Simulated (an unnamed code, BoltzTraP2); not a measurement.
# Band extrema and thermoelectric coefficients of NaGdS2

Aim: where do the bands of NaGdS2 have their extrema, how heavy are electrons and holes, and what Seebeck coefficient follows?

Main program and level: unnamed code; DFT PBEsol+U, scalar-relativistic, plane waves, PAW.

**1. The starting structure**

It takes space group R-3m (No. 166, trigonal). The conventional cell has a = 4.014 Å, b = 4.014 Å, c = 19.878 Å, α = 90.00°, β = 90.00°, γ = 120.00°. Nearest to Na lie 6 S at 2.93 Å. Gd has 6 S at 2.77 Å nearest. Nearest to S lie 3 Gd at 2.77 Å and 3 Na at 2.93 Å. Farther neighbours and most contacts between anions are not listed.

Coordinates:

```cif
data_structure
_symmetry_space_group_name_H-M 'R-3m:H'
_symmetry_Int_Tables_number 166
_cell_length_a 4.0138
_cell_length_b 4.0138
_cell_length_c 19.8780
_cell_angle_alpha 90.000
_cell_angle_beta 90.000
_cell_angle_gamma 120.000
_cell_volume 277.34
loop_
_atom_site_label
_atom_site_type_symbol
_atom_site_symmetry_multiplicity
_atom_site_Wyckoff_symbol
_atom_site_fract_x
_atom_site_fract_y
_atom_site_fract_z
_atom_site_occupancy
Na1 Na 3 a 0.00000 0.00000 0.00000 1
Gd1 Gd 3 b 0.66667 0.33333 0.83333 1
S1 S 6 c 0.33333 0.66667 0.90999 1
```

**2. A first look on a coarse mesh**

A coarse mesh with broad smearing shows cheaply whether there is a gap and how far the cell is from rest, and whether the moments survive. The later settings follow from it.

Input file input.yaml:

```yaml
crystal:
  lattice:
    - [2.0069, 1.158684, 6.626]
    - [-2.0069, 1.158684, 6.626]
    - [0.0, -2.317369, 6.626]
  atoms:
    - { symbol: Na, position: [1.0, 0.0, 0.0] }
    - { symbol: Gd, position: [0.5, 0.5, 0.5], spin: 7.0 }
    - { symbol: S, position: [0.24332, 0.24332, 0.24332] }
    - { symbol: S, position: [0.75668, 0.75668, 0.75668] }
kpoints:
  mp_grid: { grid: [6, 6, 6] }
hamiltonian:
  xc: pbesol
  hubbard: { sites: [{ species: Gd, l: f, u_eff: 6.0 }] }
scf:
  occupations: { method: gaussian, width: 0.05 }
output:
  forces: true
  stress: true
  eigenvalues: true
  populations: true
magnetization:
  spin_polarized: true
```

Command:

```console
> dft run input.yaml --threads 2 --pin off --max-ram 5120MiB --backend cpu --events-out ev --progress --plain --runs-dir out
```

Numbers of over 12 decimals in the logs are rounded to 6 here.

What it wrote:

```text
basis.fft_grid_basis auto: the FFT boxes are laid along the combinations [[1, 0, -1], [0, 1, -1], [0, 0, 1]] of the cell's own vectors, 4.014, 4.014 and 7.020 Å long. The dense box has 27×27×48 points. Along the cell's own vectors, as sized, it would have 48×48×48, 3.16 times as many. Of the 12 symmetry operations that the crystal satisfies within crystal.symmetry.tolerance (time reversal apart; of a slab, those that [...]
Na: projections on atomic orbitals take those of the free atom [He] 2s2 2p6 3s1, of charge +0.00 (hamiltonian.pseudopotentials.projection_atoms); the dataset's partial waves leave at most 1.8e-8 of an orbital's norm unspanned inside its sphere
Gd: projections on atomic orbitals take those of the free atom [Kr 4d10] 4f7 5s2 5p6 5d1 6s2, of charge +0.00 (hamiltonian.pseudopotentials.projection_atoms); the dataset's partial waves leave at most 2.5e-4 of an orbital's norm unspanned inside its sphere
S: projections on atomic orbitals take those of the free atom [Ne] 3s2 3p4, of charge +0.00 (hamiltonian.pseudopotentials.projection_atoms); the dataset's partial waves leave at most 1.6e-7 of an orbital's norm unspanned inside its sphere
Engine: dft, x86_64-unknown-linux-gnu
Pseudopotentials: kind: paw
Pseudopotential: Na, paw, valence charge 9, recommended cutoff 420 eV (normal), Na.paw
Pseudopotential: Gd, paw, valence charge 18, recommended cutoff 420 eV (normal), Gd.paw
Pseudopotential: S, paw, valence charge 6, recommended cutoff 420 eV (normal), S.paw
Functional definition: PBEsol
  exchange = pbesol_x
  correlation = pbesol_c
Crystal: 4 atoms, lattice volume = 92.447 Å³
Basis set: ecut = 420 eV, 1799 PW (Γ), FFT grids on a1−a3, a2−a3, a3, exchange–correlation on 54×54×96 points (8 copies of the dense FFT grid, shifted against one another)
Bands: 28, of which v1, the nominal top of the filled ones, is band 20 counted from 1 (19 counted from 0)
Symmetry: 12 space group operations
Space group: R-3m (ITA 166), of the structure as read, at distance tolerance 4.5e-5 Å
Magnetic group: BNS 166.97 (UNI 1327), of the structure as read, at distance tolerance 4.5e-5 Å
k-points: 32 of 216
Non-local potential: Na, projectors of the file, l = 0: 3, l = 1: 2, l = 2: 1
Non-local potential: Gd, projectors of the file, l = 0: 3, l = 1: 2, l = 2: 2, l = 3: 3
Non-local potential: S, projectors of the file, l = 0: 2, l = 1: 2, l = 2: 2
PAW form: soft (Blöchl's): semilocal exchange-correlation on the pseudo side does not see the compensation charge
PAW frozen core: Na, regenerated for the run's functional, and the local potential with it (the file was generated under x = pbe(κ = 0.804, μ = 0.219515), c = pbe(β = 0.066725))
PAW frozen core: Gd, regenerated for the run's functional, and the local potential with it (the file was generated under x = pbe(κ = 0.804, μ = 0.219515), c = pbe(β = 0.066725))
PAW frozen core: S, regenerated for the run's functional, and the local potential with it (the file was generated under x = pbe(κ = 0.804, μ = 0.219515), c = pbe(β = 0.066725))
PAW one-centre angular grid: Na, 110 points (default); XC on 64 Gauss nodes
PAW one-centre angular grid: Gd, 590 points (default); XC on 64 Gauss nodes
PAW one-centre angular grid: S, 110 points (default); XC on 64 Gauss nodes
Initial density: superposition of atomic densities (chi_scale 0.1, normalization cell, long waves kept (reshape's long-wave potential 0.01 eV rms))
Starting moments: Σ|m| = 7 μB on 1 of 4 sites
Initial wavefunctions: pseudopotential atomic-orbital guess
Functional: x = pbesol(κ = 0.804, μ = 0.123457), c = pbesol(β = 0.046)
SCF iter   1: F=—  HF=-12480.549566 eV  |F-HF|=—  |Δ(HF+E_count)|=         —  Δρ=2.66e-2 (↑2.66e-2 ↓2.44e-2)  dr2=1.75e0  dr2_m=2.99e-1  M=7.000 μB ∫|m|=7.043 μB  β_m=0.30  ethr=3.10e-3  ⟨swp⟩=6.0  Hψ=7756  notcnv=0
Mixer restart at iter 1: flushing history
preconditioner: auto → Resta (q_TF=auto, 2.363 Å⁻¹)  ε∞=5.4  [insulator: Δε(μ)=1.169 eV  Ē_g=8.821 eV  σ=0.050 eV  W_gap=1.00  n_scr=22 (ndim 8)  ℏωp=18.5 eV  f_vac=0.000  D(μ)=0.00/eV (n_scr^D=0)  ε∞_Penn≈5.4]
spin=Collinear: Resta preconditioning applied to the charge; magnetization (m = ρ↑ − ρ↓) channel mixes plain (no charge-response kernel on spin).
SCF iter   2: F=—  HF=-12480.389487 eV  |F-HF|=—  |Δ(HF+E_count)|=   1.60e-1  Δρ=2.07e-2 (↑1.71e-2 ↓2.07e-2)  dr2=5.92e-1  dr2_m=1.91e-1  M=7.000 μB ∫|m|=7.080 μB  β_m=0.60  ethr=3.10e-3  ⟨swp⟩=2.3  Hψ=2732  notcnv=0  defer=96
SCF iter   3: F=—  HF=-12480.839356 eV  |F-HF|=—  |Δ(HF+E_count)|=   4.50e-1  Δρ=6.12e-3 (↑6.12e-3 ↓5.64e-3)  dr2=2.87e-2  dr2_m=2.15e-2  M=7.000 μB ∫|m|=7.160 μB  β_m=0.66  ethr=1.52e-3  ⟨swp⟩=2.5  Hψ=3595  notcnv=0  defer=102
SCF iter   4: F=—  HF=-12480.875011 eV  |F-HF|=—  |Δ(HF+E_count)|=   3.57e-2  Δρ=2.08e-3 (↑2.08e-3 ↓7.62e-4)  dr2=5.36e-3  dr2_m=8.19e-4  M=7.000 μB ∫|m|=7.180 μB  β_m=0.63  ethr=7.36e-5  ⟨swp⟩=3.0  Hψ=4007  notcnv=0  defer=102
SCF iter   5: F=—  HF=-12480.874621 eV  |F-HF|=—  |Δ(HF+E_count)|=   3.90e-4  Δρ=6.10e-4 (↑6.10e-4 ↓5.10e-4)  dr2=1.20e-3  dr2_m=1.27e-5  M=7.000 μB ∫|m|=7.181 μB  β_m=0.82  ethr=1.37e-5  ⟨swp⟩=2.0  Hψ=3205  notcnv=0  defer=102
SCF iter   6: F=—  HF=-12480.875060 eV  |F-HF|=—  |Δ(HF+E_count)|=   4.39e-4  Δρ=1.35e-4 (↑1.19e-4 ↓1.35e-4)  dr2=8.44e-5  dr2_m=2.18e-6  M=7.000 μB ∫|m|=7.184 μB  β_m=0.91  ethr=3.09e-6  ⟨swp⟩=2.1  Hψ=2916  notcnv=0  defer=102
SCF iter   7: F=—  HF=-12480.875145 eV  |F-HF|=—  |Δ(HF+E_count)|=   8.46e-5  Δρ=5.99e-5 (↑2.71e-5 ↓5.99e-5)  dr2=9.94e-6  dr2_m=4.16e-7  M=7.000 μB ∫|m|=7.185 μB  β_m=0.95  ethr=2.16e-7  ⟨swp⟩=2.0  Hψ=2969  notcnv=0  defer=102
SCF iter   8: F=—  HF=-12480.875148 eV  |F-HF|=—  |Δ(HF+E_count)|=   3.44e-6  Δρ=1.05e-5 (↑1.03e-5 ↓1.05e-5)  dr2=3.42e-7  dr2_m=1.32e-8  M=7.000 μB ∫|m|=7.184 μB  β_m=0.98  ethr=2.55e-8  ⟨swp⟩=2.0  Hψ=2964  notcnv=0  defer=102
SCF iter   9: F=-12480.875148 eV  HF=-12480.875148 eV  |F-HF|=6.65e-8  |Δ(HF+E_count)|=   1.88e-7  Δρ=5.38e-6 (↑5.13e-6 ↓5.38e-6)  dr2=8.82e-8  dr2_m=1.76e-9  M=7.000 μB ∫|m|=7.184 μB  ethr=2.56e-10  ⟨swp⟩=9.6  Hψ=8118  notcnv=0
SCF 1 converged in 9 iterations: F = -12480.875148 eV  dr2 = 8.82e-8
  greatest PAW one-centre occupation: 0.999 electrons in one spin orbital (limit 2), on the Na atom at site 0 (counted from 0), in its partial waves of l = 0
SCF converged after 9 iterations
Magnetization: 7.0000 μB (23.0000 up, 16.0000 down)
Absolute magnetization: 7.1844 μB (∫|ρ↑−ρ↓|, with the PAW one-centre terms)
Spin contamination: 0.0110 ħ² per cell (⟨S²⟩ above its minimum at these occupations)
Per-site moments (μB) at R_I (Å): [(-0.0026261, 1.207698), (6.979315, 1.144039), (-0.036987, 1.144039), (-0.036987, 1.144039)]
Free energy (F): -12480.875148 eV
Harris-Foulkes:  -12480.875148 eV  (|F-HF|=6.65e-8)
Internal energy: -12480.875148 eV  (E = F + TS)
E sigma→0 (E₀):  -12480.875148 eV
Fermi energy:    7.393543 eV
--- Per-component energies (eV) ---
  E_band       = -300.160091
  E_kinetic    = 739.892743
  E_local      = -4006.282391  (includes V_loc(G=0)·N_el)
  E_nonlocal   = 461.527595
  E_hartree    = 1579.105842
  E_xc         = -464.710477
  E_vxc        = -479.889958  (∫ρ·V_xc dr)
  E_hubbard    = 0.120002  (on-site DFT+U / exact-exchange correction)
  E_vhub       = -20.862799  (the Hubbard potential's part of the band-sum identity)
  E_paw        = -7767.243841  (= ΣΔE_a)
  E_vpaw       = -152.758283  (= ΣTr[D̂ρ^β])
  E_aug_tail   = -0.000017  (compensation charges beyond the density's cutoff)
  E_ewald      = -3024.124366
  E_core_change = 0.839763  (= ΣΔE_core)
  E_smearing   = -0.000000  (= −TS)
  E_closure    = -0.000000  (closes the sum)
  Σ components = -12480.875148   (vs F -12480.875148, Δ=0.00e0)
--- Forces (eV/Å), atoms counted from 1 ---
  atom   1  Na     0.00000000    -0.00000000     0.00000000
  atom   2  Gd     0.00000000     0.00000000     0.00000000
  atom   3  S      0.00000000     0.00000000    -0.12122188
  atom   4  S      0.00000000    -0.00000000     0.12122188
  max |Σ_I F_I| component: 4.47e-30 eV/Å
--- Stress (GPa, compression-positive) ---
       -1.343310       0.000000       0.000000
        0.000000      -1.343310      -0.000000
        0.000000      -0.000000      -1.096668
  P = ⅓ Tr σ = -1.2611 GPa (-12.611 kbar)
--- Band table (eV; the first three rows and the last of 64) ---
  k-point 0 ↑: bands = [... 16 lower, -0.3054, 3.0489, 4.6305, 4.6305, 6.3797, 6.4722, 6.4722, 9.5187, ... 4 higher]
  k-point 1 ↑: bands = [... 16 lower, -0.3196, 3.3724, 4.3869, 4.7258, 5.3889, 6.1459, 6.3430, 9.3435, ... 4 higher]
  k-point 2 ↑: bands = [... 16 lower, -0.3249, 3.7117, 4.1074, 4.4952, 4.7818, 5.7131, 5.8365, 8.9648, ... 4 higher]
  k-point 31 ↓: bands = [... 16 lower, 10.2518, 10.2518, 10.2651, 10.6770, 10.8421, 10.8421, 10.9515, 10.9519, ... 4 higher]
Occupation matrices written to <dir>
--- Löwdin populations: 4 sites ---
  site symbol       q [e]    m [muB]
     0     Na      8.3280    -0.0030
     1     Gd     17.4191     7.0876
     2      S      6.5796    -0.0446
     3      S      6.5796    -0.0446
  spilling = 0.002399 (of n_electrons = 39.000000)
```

It took 3.1 s on 2 threads of AMD EPYC 9R45, shared host; peak memory 0.6 GiB.

Reading the cycles: dr2 is the Hartree energy of the density residual (eV), the measure of convergence; HF is the Harris–Foulkes estimate of the energy, which meets the free energy F at convergence.

Numbers from this step:

- free energy: -12480.8751 eV
- magnetization: 7.000 μB
- absolute magnetization: 7.184 μB
- site moments: -0.002626, 6.979, -0.03699, -0.03699 μB
- pressure: -1.261 GPa
- energy per atom: -3120.2188 eV
- volume per atom: 23.11 Å³
- gap by spin: 1.843, 2.485 eV
- VBM k: 0, 0, 0
- CBM k: 0, -0.5, -0.5
- gap on the ground-state mesh: 1.843 eV
- direct gap on the ground-state mesh: 2.640 eV

Site moment by atom:

```csv
atom,site moment (μB)
Na1,0.00
Gd2,6.98
S3,-0.04
S4,-0.04
```

Force by atom:

```csv
atom,x (eV/Å),y (eV/Å),z (eV/Å),size
Na1,0.000,0.000,0.000,0.000
Gd2,0.000,0.000,0.000,0.000
S3,0.000,0.000,-0.121,0.121
S4,0.000,0.000,0.121,0.121
```

The cell starts stretched (-1.3 GPa), and the mesh shows a gap of 1.84 eV.

[end of part 1 of 3]

[Launcher and loader lines and one remark on files are left out of these logs.]

[Logs are printed without paths, hosts, clocks, repeated set-up lines and the standing remarks that a program may print on its own settings, such as how far it seeks lower states.]

[Hosts, paths, dates, database ids (printed as entryN), source tags and the programs' standing remarks are cut or masked in the printed files.]
